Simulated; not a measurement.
## BP (F-43m): phonons and vibrational spectra

How does BP (F-43m) vibrate, and is this structure a minimum?

Method: DFT PBE, scalar-relativistic, plane waves, PAW.

**Measured values to reproduce.**

For BP, zinc blende (metal-flux-grown single crystal, 100 K), “Thermal expansion coefficients of high thermal conducting BAs and BP materials” (2019, arxiv:1906.04101) gives, by single-crystal XRD (Mo K-alpha): lattice constant a (cubic a at 100 K) 4.5383 ± 0.0008 Å.

“Boron phosphide under pressure: in situ study by Raman scattering and X-ray diffraction” (2015, arxiv:1505.05714) reports for BP, zinc blende, by Raman scattering, 514.5 nm, backscattering (synthetic BP; powder or crystal not specified, 300 K): Raman mode (TO at Gamma (T2), ambient spectrum) 794 cm⁻¹ [very weak band; the pressure fit in the same paper quotes about 797 cm-1].

**1. The structure**

Symmetry: F-43m, No. 216, cubic system. Conventional cell: a = 4.538 Å, b = 4.538 Å, c = 4.538 Å, α = 90.00°, β = 90.00°, γ = 90.00°. Nearest to B lie 4 P at 1.97 Å. Nearest to P lie 4 B at 1.97 Å. Farther neighbours are not listed.

**2. Bringing the structure to rest**

Harmonic phonons are second derivatives at a point where the forces vanish, and they are wanted at zero stress, so atoms and cell are relaxed first.

input.yaml

```yaml
crystal:
  lattice:
    - [0.0, 2.269, 2.269]
    - [2.269, 0.0, 2.269]
    - [2.269, 2.269, 0.0]
  atoms:
    - { symbol: B, position: [0.0, 0.0, 0.0] }
    - { symbol: P, position: [0.25, 0.25, 0.25] }
kpoints:
  mp_grid: { grid: [10, 10, 10] }
hamiltonian:
  xc: pbe
scf:
  occupations: { method: gaussian, width: 0.02 }
output:
  forces: true
  stress: true
  eigenvalues: true
  write_density: true
  write_potential: true
  elf: true
  volumetric_format: npy
relax:
  adjacent_minimum: "off"
  f_tol: 0.005
  max_steps: 80
  cell: { stress_tol: 0.05 }
```

Launch:

```bash
$ dft run input.yaml --threads 4 --pin off --max-ram 7168MiB --backend cpu --events-out ev --progress --plain --runs-dir out
```

Numbers of over 12 decimals in the logs are rounded to 6 here.

The log of the run:

```text
Engine: dft, aarch64-unknown-linux-gnu
Pseudopotentials: kind: paw
Pseudopotential: B, paw, valence charge 3, recommended cutoff 420 eV (normal), B.paw
Pseudopotential: P, paw, valence charge 5, recommended cutoff 420 eV (normal), P.paw
Functional definition: PBE
  parameter kappa = 0.804
  parameter beta = 0.066725
  exchange = pbe_x(kappa = kappa, mu = beta*pi^2/3)
  correlation = pbe_c(beta = beta)
Crystal: 2 atoms, lattice volume = 23.363 Å³
Basis set: ecut = 420 eV, 459 PW (Γ), exchange–correlation on 48×48×48 points (8 copies of the dense FFT grid, shifted against one another)
Bands: 8, of which v1, the nominal top of the filled ones, is band 4 counted from 1 (3 counted from 0)
Symmetry: 24 space group operations
Space group: F-43m (ITA 216), of the structure as read, at distance tolerance 2.9e-5 Å
k-points: 47 of 1000 (time reversal used)
Non-local potential: B, projectors of the file, l = 0: 2, l = 1: 2, l = 2: 1
Non-local potential: P, projectors of the file, l = 0: 2, l = 1: 2, l = 2: 2
PAW form: soft (Blöchl's): semilocal exchange-correlation on the pseudo side does not see the compensation charge
PAW one-centre angular grid: B, 110 points (default); XC on 64 Gauss nodes
PAW one-centre angular grid: P, 110 points (default); XC on 64 Gauss nodes
Initial density: superposition of atomic densities (neutral atoms: chi_scale 0, normalization atom), corrected by the library's trained network
Initial wavefunctions: pseudopotential atomic-orbital guess
Functional: x = pbe(κ = 0.804, μ = 0.219515), c = pbe(β = 0.066725)
SCF iter   1: F=—  HF=-912.446354 eV  |F-HF|=—  |Δ(HF+E_count)|=         —  Δρ=1.57e-3  dr2=5.16e-4  ethr=1.77e-3  ⟨swp⟩=6.1  Hψ=3514  notcnv=0
preconditioner: auto → none  [insulator: Δε(μ)=1.239 eV  Ē_g=12.799 eV  σ=0.020 eV  W_gap=1.00  n_scr=0 (ndim 8)  ℏωp=21.7 eV  f_vac=0.000  D(μ)=0.00/eV (n_scr^D=0)  ε∞_Penn≈3.9]
SCF iter   2: F=—  HF=-912.446468 eV  |F-HF|=—  |Δ(HF+E_count)|=   1.14e-4  Δρ=8.78e-4  dr2=1.77e-4  ethr=6.45e-6  ⟨swp⟩=2.1  Hψ=992  notcnv=0
SCF iter   3: F=—  HF=-912.446434 eV  |F-HF|=—  |Δ(HF+E_count)|=   3.40e-5  Δρ=4.11e-4  dr2=1.87e-5  ethr=2.21e-6  ⟨swp⟩=2.0  Hψ=531  notcnv=0
SCF iter   4: F=—  HF=-912.446455 eV  |F-HF|=—  |Δ(HF+E_count)|=   2.11e-5  Δρ=1.34e-4  dr2=5.27e-6  ethr=2.34e-7  ⟨swp⟩=2.0  Hψ=564  notcnv=0
SCF iter   5: F=—  HF=-912.446453 eV  |F-HF|=—  |Δ(HF+E_count)|=   1.32e-6  Δρ=3.84e-5  dr2=4.35e-7  ethr=6.59e-8  ⟨swp⟩=2.0  Hψ=527  notcnv=0
SCF iter   6: F=-912.446453 eV  HF=-912.446453 eV  |F-HF|=2.65e-8  |Δ(HF+E_count)|=   1.12e-7  Δρ=1.11e-5  dr2=3.68e-8  ethr=1.25e-9  ⟨swp⟩=9.1  Hψ=2599  notcnv=0
SCF 1 converged in 6 iterations: F = -912.446453 eV  dr2 = 3.68e-8
  greatest PAW one-centre occupation: 0.774 electrons in one spin orbital (limit 2), on the P atom at site 1 (counted from 0), in its partial waves of l = 0
relax step   1: F+E_penalty+E_count = -912.44645324 eV  Δ(F+E_penalty+E_count) = +0.000e0 eV  max|allowed force component| = 3.978e-16 eV/Å  Δτ_max = 0.0000 Å  P = +1.132 GPa  Ω = 23.363 Å³  (6 SCF iters, dr2 threshold 1.00e-7 eV, accepted)
Crystal: 2 atoms, lattice volume = 23.452 Å³
Initial density: handed on by an earlier stage of this run
Initial wavefunctions: those handed on with the density
iter 1 solved again at ethr=1.73e-6 eV; its pass at ethr=3.10e-3 eV (dr2=1.38e-4 eV) is discarded
SCF iter   1: F=—  HF=-912.446877 eV  |F-HF|=—  |Δ(HF+E_count)|=         —  Δρ=6.70e-4  dr2=1.40e-4  ethr=1.73e-6  ⟨swp⟩=1.6  Hψ=3414  notcnv=0
preconditioner: auto → none  [insulator: Δε(μ)=1.244 eV  Ē_g=12.771 eV  σ=0.020 eV  W_gap=1.00  n_scr=0 (ndim 8)  ℏωp=21.7 eV  f_vac=0.000  D(μ)=0.00/eV (n_scr^D=0)  ε∞_Penn≈3.9]
SCF iter   2: F=—  HF=-912.446834 eV  |F-HF|=—  |Δ(HF+E_count)|=   4.30e-5  Δρ=1.59e-4  dr2=6.99e-6  ethr=1.73e-6  ⟨swp⟩=2.4  Hψ=554  notcnv=0
SCF iter   3: F=—  HF=-912.446832 eV  |F-HF|=—  |Δ(HF+E_count)|=   1.69e-6  Δρ=5.69e-5  dr2=8.41e-7  ethr=8.74e-8  ⟨swp⟩=2.0  Hψ=565  notcnv=0
SCF iter   4: F=-912.446832 eV  HF=-912.446832 eV  |F-HF|=1.27e-8  |Δ(HF+E_count)|=   2.57e-8  Δρ=9.93e-6  dr2=1.30e-8  ethr=2.50e-9  ⟨swp⟩=10.4  Hψ=2822  notcnv=0
SCF 2 converged in 4 iterations: F = -912.446832 eV  dr2 = 1.30e-8
relax step   2: F+E_penalty+E_count = -912.44683208 eV  Δ(F+E_penalty+E_count) = -3.788e-4 eV  max|allowed force component| = 7.864e-17 eV/Å  Δτ_max = 0.0000 Å  P = +0.501 GPa  Ω = 23.452 Å³  energy of the carried Pulay correction = -7.241e-5 eV  (4 SCF iters, dr2 threshold 2.00e-7 eV, accepted)
Crystal: 2 atoms, lattice volume = 23.523 Å³
iter 1 solved again at ethr=1.06e-6 eV; its pass at ethr=3.10e-3 eV (dr2=8.49e-5 eV) is discarded
SCF iter   1: F=—  HF=-912.446913 eV  |F-HF|=—  |Δ(HF+E_count)|=         —  Δρ=5.24e-4  dr2=8.62e-5  ethr=1.06e-6  ⟨swp⟩=1.8  Hψ=3425  notcnv=0
preconditioner: auto → none  [insulator: Δε(μ)=1.249 eV  Ē_g=12.749 eV  σ=0.020 eV  W_gap=1.00  n_scr=0 (ndim 8)  ℏωp=21.7 eV  f_vac=0.000  D(μ)=0.00/eV (n_scr^D=0)  ε∞_Penn≈3.9]
SCF iter   2: F=—  HF=-912.446887 eV  |F-HF|=—  |Δ(HF+E_count)|=   2.58e-5  Δρ=1.27e-4  dr2=4.47e-6  ethr=1.06e-6  ⟨swp⟩=2.3  Hψ=546  notcnv=0
SCF iter   3: F=—  HF=-912.446886 eV  |F-HF|=—  |Δ(HF+E_count)|=   9.84e-7  Δρ=4.61e-5  dr2=5.50e-7  ethr=5.59e-8  ⟨swp⟩=2.0  Hψ=565  notcnv=0
SCF iter   4: F=-912.446886 eV  HF=-912.446886 eV  |F-HF|=9.55e-9  |Δ(HF+E_count)|=   1.20e-8  Δρ=8.36e-6  dr2=9.26e-9  ethr=2.50e-9  ⟨swp⟩=10.2  Hψ=2765  notcnv=0
SCF 3 converged in 4 iterations: F = -912.446886 eV  dr2 = 9.26e-9
relax step   3: F+E_penalty+E_count = -912.44688649 eV  Δ(F+E_penalty+E_count) = -5.441e-5 eV  max|allowed force component| = 1.989e-16 eV/Å  Δτ_max = 0.0000 Å  P = +0.006 GPa  Ω = 23.523 Å³  energy of the carried Pulay correction = -1.300e-4 eV  (4 SCF iters, dr2 threshold 2.00e-7 eV, accepted)
Initial wavefunctions: pseudopotential atomic-orbital guess (no wavefunctions were taken with the density)
iter 1 solved again at ethr=1.38e-6 eV; its pass at ethr=3.10e-3 eV (dr2=1.11e-4 eV) is discarded
SCF iter   1: F=—  HF=-912.447005 eV  |F-HF|=—  |Δ(HF+E_count)|=         —  Δρ=1.59e-5  dr2=1.43e-8  ethr=1.38e-6  ⟨swp⟩=2.4  Hψ=4565  notcnv=0
eigensolver tolerance schedule: the retry pair's looser diagonalisation over-reported the residual by 7726.87 of it (diagonalisation noise at an unbounded share of the residual, at the tolerance the schedule requests for it); recorded, not acted on — ethr = c·dr2/N_el stays at c = 1.0e-1
preconditioner: auto → none  [insulator: Δε(μ)=1.253 eV  Ē_g=12.749 eV  σ=0.020 eV  W_gap=1.00  n_scr=0 (ndim 8)  ℏωp=21.7 eV  f_vac=0.000  D(μ)=0.00/eV (n_scr^D=0)  ε∞_Penn≈3.9]
SCF iter   2: F=—  HF=-912.447007 eV  |F-HF|=—  |Δ(HF+E_count)|=   2.05e-6  Δρ=8.10e-6  dr2=3.86e-9  ethr=1.79e-10  ⟨swp⟩=2.9  Hψ=672  notcnv=0
SCF iter   3: F=—  HF=-912.447007 eV  |F-HF|=—  |Δ(HF+E_count)|=   1.19e-8  Δρ=9.12e-7  dr2=1.66e-10  ethr=4.83e-11  ⟨swp⟩=2.0  Hψ=555  notcnv=0
SCF iter   4: F=-912.447007 eV  HF=-912.447007 eV  |F-HF|=3.75e-12  |Δ(HF+E_count)|=  6.14e-12  Δρ=2.89e-7  dr2=1.50e-11  ethr=1.00e-12  ⟨swp⟩=6.8  Hψ=1988  notcnv=0
SCF 4 converged in 4 iterations: F = -912.447007 eV  dr2 = 1.50e-11
relax step   4: F+E_penalty+E_count = -912.44700691 eV  Δ(F+E_penalty+E_count) = -1.204e-4 eV  max|allowed force component| = 1.804e-16 eV/Å  Δτ_max = 0.0000 Å  P = +0.013 GPa  Ω = 23.523 Å³  stress off target by 1.34e-2 GPa  SCF on the basis re-selected at this cell (its energy is not comparable with the rows above)  (4 SCF iters)
basis re-selected at this cell: Δ(F+E_penalty+E_count) = -1.204e-4 eV, ΔP = +0.007 GPa vs the last step (what re-selecting the basis moved, of the pressure what is left beyond the Pulay correction that the steps carried, after the strain that the cell walked since its last selection, with what the two solves' SCF thresholds leave and, on support functions, any second-order correction that the steps lacked; it is no m [...]
SCF converged after 4 iterations
Free energy (F): -912.447007 eV
Harris-Foulkes:  -912.447007 eV  (|F-HF|=3.75e-12)
Internal energy: -912.447007 eV  (E = F + TS)
E sigma→0 (E₀):  -912.447007 eV
Fermi energy:    9.797781 eV
--- Per-component energies (eV) ---
  E_band       = 21.651100
  E_kinetic    = 121.358617
  E_local      = -68.390830  (includes V_loc(G=0)·N_el)
  E_nonlocal   = 44.982513
  E_hartree    = 17.138278
  E_xc         = -94.745149
  E_vxc        = -100.383023  (∫ρ·V_xc dr)
  E_paw        = -647.945678  (= ΣΔE_a)
  E_vpaw       = -10.192721  (= ΣTr[D̂ρ^β])
  E_aug_tail   = 0.000000  (compensation charges beyond the density's cutoff)
  E_ewald      = -284.844758
  E_smearing   = -0.000000  (= −TS)
  E_closure    = -0.000000  (closes the sum)
  Σ components = -912.447007   (vs F -912.447007, Δ=0.00e0)
--- Forces (eV/Å), atoms counted from 1 ---
  atom   1  B      0.00000000     0.00000000    -0.00000000
  atom   2  P     -0.00000000    -0.00000000     0.00000000
  max |Σ_I F_I| component: 1.20e-16 eV/Å
--- Stress (GPa, compression-positive) ---
        0.013438      -0.000000      -0.000000
       -0.000000       0.013438       0.000000
       -0.000000       0.000000       0.013438
  P = ⅓ Tr σ = 0.0134 GPa (0.134 kbar)
--- Band table (eV; the first three rows and the last of 47) ---
  k-point 0: bands = ["-6.2246", "9.1716", "9.1716", "9.1716", "12.5657", "12.5657", "12.5657", "16.4399"]
  k-point 1: bands = ["-6.0455", "7.8764", "8.8792", "8.8792", "12.9698", "12.9698", "12.9919", "16.9683"]
  k-point 2: bands = ["-5.5153", "5.5459", "8.3237", "8.3237", "13.1745", "13.6841", "13.6841", "18.1606"]
  k-point 46: bands = ["-1.1668", "1.0761", "3.6828", "3.8529", "13.7737", "14.5628", "17.3584", "17.8015"]
--- Relaxed structure (3 steps of the walk, 3 accepted, 1 SCFs on fresh bases) ---
  F+E_penalty+E_count = -912.44700691 eV   max|allowed force component| = 1.804e-16 eV/Å   (the final SCF, on the basis selected at the relaxed cell)
  cell:  # Å, volume = 23.5228 Å³
    - [0, 2.274152, 2.274152]
    - [2.274152, 0, 2.274152]
    - [2.274152, 2.274152, 0]
  atoms:
    - { symbol: B, position: [0, 0, 0] }
    - { symbol: P, position: [0.25, 0.25, 0.25] }
```

The job ended after 1.4 s (4 threads of Arm Neoverse V2, shared host; peak memory 0.29 GiB; 4.8 s of CPU time).

The steps of the relaxation:

| step | energy less that of the first step (eV) | largest force component (eV/Å) | pressure (GPa) | volume (Å³) |
| --- | --- | --- | --- | --- |
| 1 | 0.0000 | 0.0000 | 1.13 | 23.36 |
| 2 | -0.0004 | 0.0000 | 0.50 | 23.45 |
| 3 | -0.0004 | 0.0000 | 0.01 | 23.52 |
| 4* | -0.0006 | 0.0000 | 0.01 | 23.52 |

Relaxation steps marked * repeat the geometry before them on a plane-wave basis chosen anew for their cell, so energy and pressure can jump there.

The run keeps the 24 symmetry operations that it works with, so distortions that break them were not tested.

| conventional cell, symmetrised | before | after | change |
| --- | --- | --- | --- |
| a (Å) | 4.538 | 4.548 | +0.2 % |
| b (Å) | 4.538 | 4.548 | +0.2 % |
| c (Å) | 4.538 | 4.548 | +0.2 % |
| volume (Å³/atom) | 11.68 | 11.76 | +0.7 % |

The relaxed structure:

```cif
data_structure
_symmetry_space_group_name_H-M 'P 1'
_symmetry_Int_Tables_number 1
_cell_length_a 3.2161
_cell_length_b 3.2161
_cell_length_c 3.2161
_cell_angle_alpha 60.000
_cell_angle_beta 60.000
_cell_angle_gamma 60.000
_cell_volume 23.52
loop_
_atom_site_label
_atom_site_type_symbol
_atom_site_fract_x
_atom_site_fract_y
_atom_site_fract_z
_atom_site_occupancy
B1 B 0.00000 0.00000 0.00000 1
P2 P 0.25000 0.25000 0.25000 1
```

This step gave:

* pressure: 0.01344 GPa
* gap on the k-mesh: 1.253 eV
* volume per atom: 11.76 Å³
* direct gap on mesh: 3.394 eV

Electrostatic potential energy in the ac plane of a cell with a along [110], b along [-110] and c along [001] of the cube at fractional y = 0.500, with atoms of B and P within 0.2 Å of it. With pseudopotentials it is smooth inside the atoms' cores, unlike the true potential.

Values in eV, 7 rows by 16 columns, each cell a mean:
```
 11  11  12  11  11  11  11  11  11  11  12  11  11  11  11  11
 12  12  11  10  10  11  12  12  12  12  11  10  10  11  12  12
 12  11   5 -12 -18  -2   9  11  12  11   5 -12 -18  -2   9  11
  3   5  -6 -42 -51 -20   4   4   3   5  -6 -42 -51 -20   4   4
-47 -25  -1  -2  -5   1 -12 -41 -47 -25  -1  -2  -5   1 -12 -41
-55 -35  -1   9  10   5 -19 -51 -55 -35  -1   9  10   5 -19 -51
 -6   2   8  11  11  10   5  -3  -6   2   8  11  11  10   5  -3
```
Columns run along a (6.4 Å; values clipped at the 3rd and 97th percentile), rows up along c (4.5 Å), edges of the conventional cell, whose origin can differ from the input's. Atoms in or near the plane, at fractional coordinates: B at (0.75, 0.50), B at (0.25, 0.50), P at (0.50, 0.25), P at (0.00, 0.25).

Valence density in the ac plane of a cell with a along [110], b along [-110] and c along [001] of the cube at fractional y = 0.500, with atoms of B and P within 0.2 Å of it. It is the smooth field of the valence electrons, not physical close to the nuclei.

Ten even steps from '0' (0.04 e/Å³) to '9' (0.91 e/Å³), each cell a mean:
```
100000001100000001
000000000000000000
000111000000111000
001343200001343200
012566410012566410
235645632235645632
678867876678867876
599767897599767897
168534683168534683
255211353255211353
653100246653100246
421000023421000023
```
Columns run along a (6.4 Å), rows up along c (4.5 Å), edges of the conventional cell, whose origin can differ from the input's. Atoms in or near the plane, at fractional coordinates: B at (0.75, 0.50), B at (0.25, 0.50), P at (0.50, 0.25), P at (0.00, 0.25).

ELF in the ac plane of a cell with a along [110], b along [-110] and c along [001] of the cube at fractional y = 0.500, with atoms of B and P within 0.2 Å of it. It is the smooth field of the valence electrons, not physical close to the nuclei.

Values, 7 rows by 16 columns, each cell a mean:
```
0.18 0.12 0.06 0.06 0.06 0.05 0.09 0.16 0.18 0.12 0.06 0.06 0.06 0.05 0.09 0.16
0.02 0.05 0.17 0.34 0.37 0.25 0.09 0.03 0.02 0.05 0.17 0.34 0.37 0.25 0.09 0.03
0.11 0.23 0.40 0.43 0.43 0.43 0.31 0.15 0.11 0.23 0.40 0.43 0.43 0.43 0.31 0.15
0.60 0.75 0.71 0.23 0.09 0.55 0.77 0.66 0.60 0.75 0.71 0.23 0.09 0.55 0.77 0.66
0.32 0.79 0.91 0.70 0.58 0.86 0.90 0.51 0.32 0.79 0.91 0.70 0.58 0.86 0.90 0.51
0.10 0.39 0.62 0.40 0.31 0.55 0.56 0.17 0.10 0.39 0.62 0.40 0.31 0.55 0.56 0.17
0.62 0.51 0.27 0.07 0.05 0.17 0.42 0.59 0.62 0.51 0.27 0.07 0.05 0.17 0.42 0.59
```
Columns run along a (6.4 Å), rows up along c (4.5 Å), edges of the conventional cell, whose origin can differ from the input's. Atoms in or near the plane, at fractional coordinates: B at (0.75, 0.50), B at (0.25, 0.50), P at (0.50, 0.25), P at (0.00, 0.25).

In this step the volume went from 11.68 to 11.76 Å³/atom.

**3. Tight relaxation**

Phonons need a cell at rest on their own settings, so the relaxation is repeated with tight tolerances on forces and stress on the k mesh and occupations of the first response run.

input.yaml

```yaml
crystal:
  lattice:
    - [0.0, 2.2741519201, 2.2741519201]
    - [2.2741519201, 0.0, 2.2741519201]
    - [2.2741519201, 2.2741519201, 0.0]
  atoms:
    - { symbol: B, position: [0.0, 0.0, 0.0] }
    - { symbol: P, position: [0.25, 0.25, 0.25] }
kpoints:
  mp_grid: { grid: [10, 10, 10] }
hamiltonian:
  xc: pbe
scf:
  occupations: { method: fixed }
output:
  forces: true
  stress: true
  eigenvalues: true
relax:
  adjacent_minimum: "off"
  f_tol: 0.001
  max_steps: 60
  cell: { stress_tol: 0.01 }
```

The log of the run:

```text
[...]
Crystal: 2 atoms, lattice volume = 23.523 Å³
Basis set: ecut = 420 eV, 459 PW (Γ), exchange–correlation on 48×48×48 points (8 copies of the dense FFT grid, shifted against one another)
Bands: 8, of which v1, the nominal top of the filled ones, is band 4 counted from 1 (3 counted from 0)
Symmetry: 24 space group operations
[...]
k-points: 47 of 1000 (time reversal used)
[...]
P = ⅓ Tr σ = 0.0052 GPa (0.052 kbar)
--- Band table (eV; the first three rows and the last of 47) ---
[...]
--- Relaxed structure (2 steps of the walk, 2 accepted, 1 SCFs on fresh bases) ---
[...]
cell:  # Å, volume = 23.5240 Å³
    - [0, 2.274191, 2.274191]
    - [2.274191, 0, 2.274191]
    - [2.274191, 2.274191, 0]
  atoms:
    - { symbol: B, position: [0, 0, 0] }
    - { symbol: P, position: [0.250000, 0.250000, 0.250000] }
[key lines of the parts left out:]
SCF converged after 7 iterations
Free energy (F): -912.447006 eV
Fermi energy:    9.170946 eV
```

Run time: 1.1 s. Hardware: 4 threads; peak memory 0.28 GiB.

Little changed from the start: no atom moved by 0.005 Å and no cell edge by 0.1 %.

This step gave:

* pressure: 0.005193 GPa

The forces vanish by symmetry and the pressure is 0.005 GPa, within the tolerances set. The cell now holds 11.76 Å³/atom.

[end of part 1 of 2]

[Logs are printed without paths, hosts, clocks, repeated set-up lines and the standing remarks that a program may print on its own settings, such as how far it seeks lower states.]

[Hosts, paths, dates, database ids (printed as entryN), source tags and the programs' standing remarks are cut or masked in the printed files.]
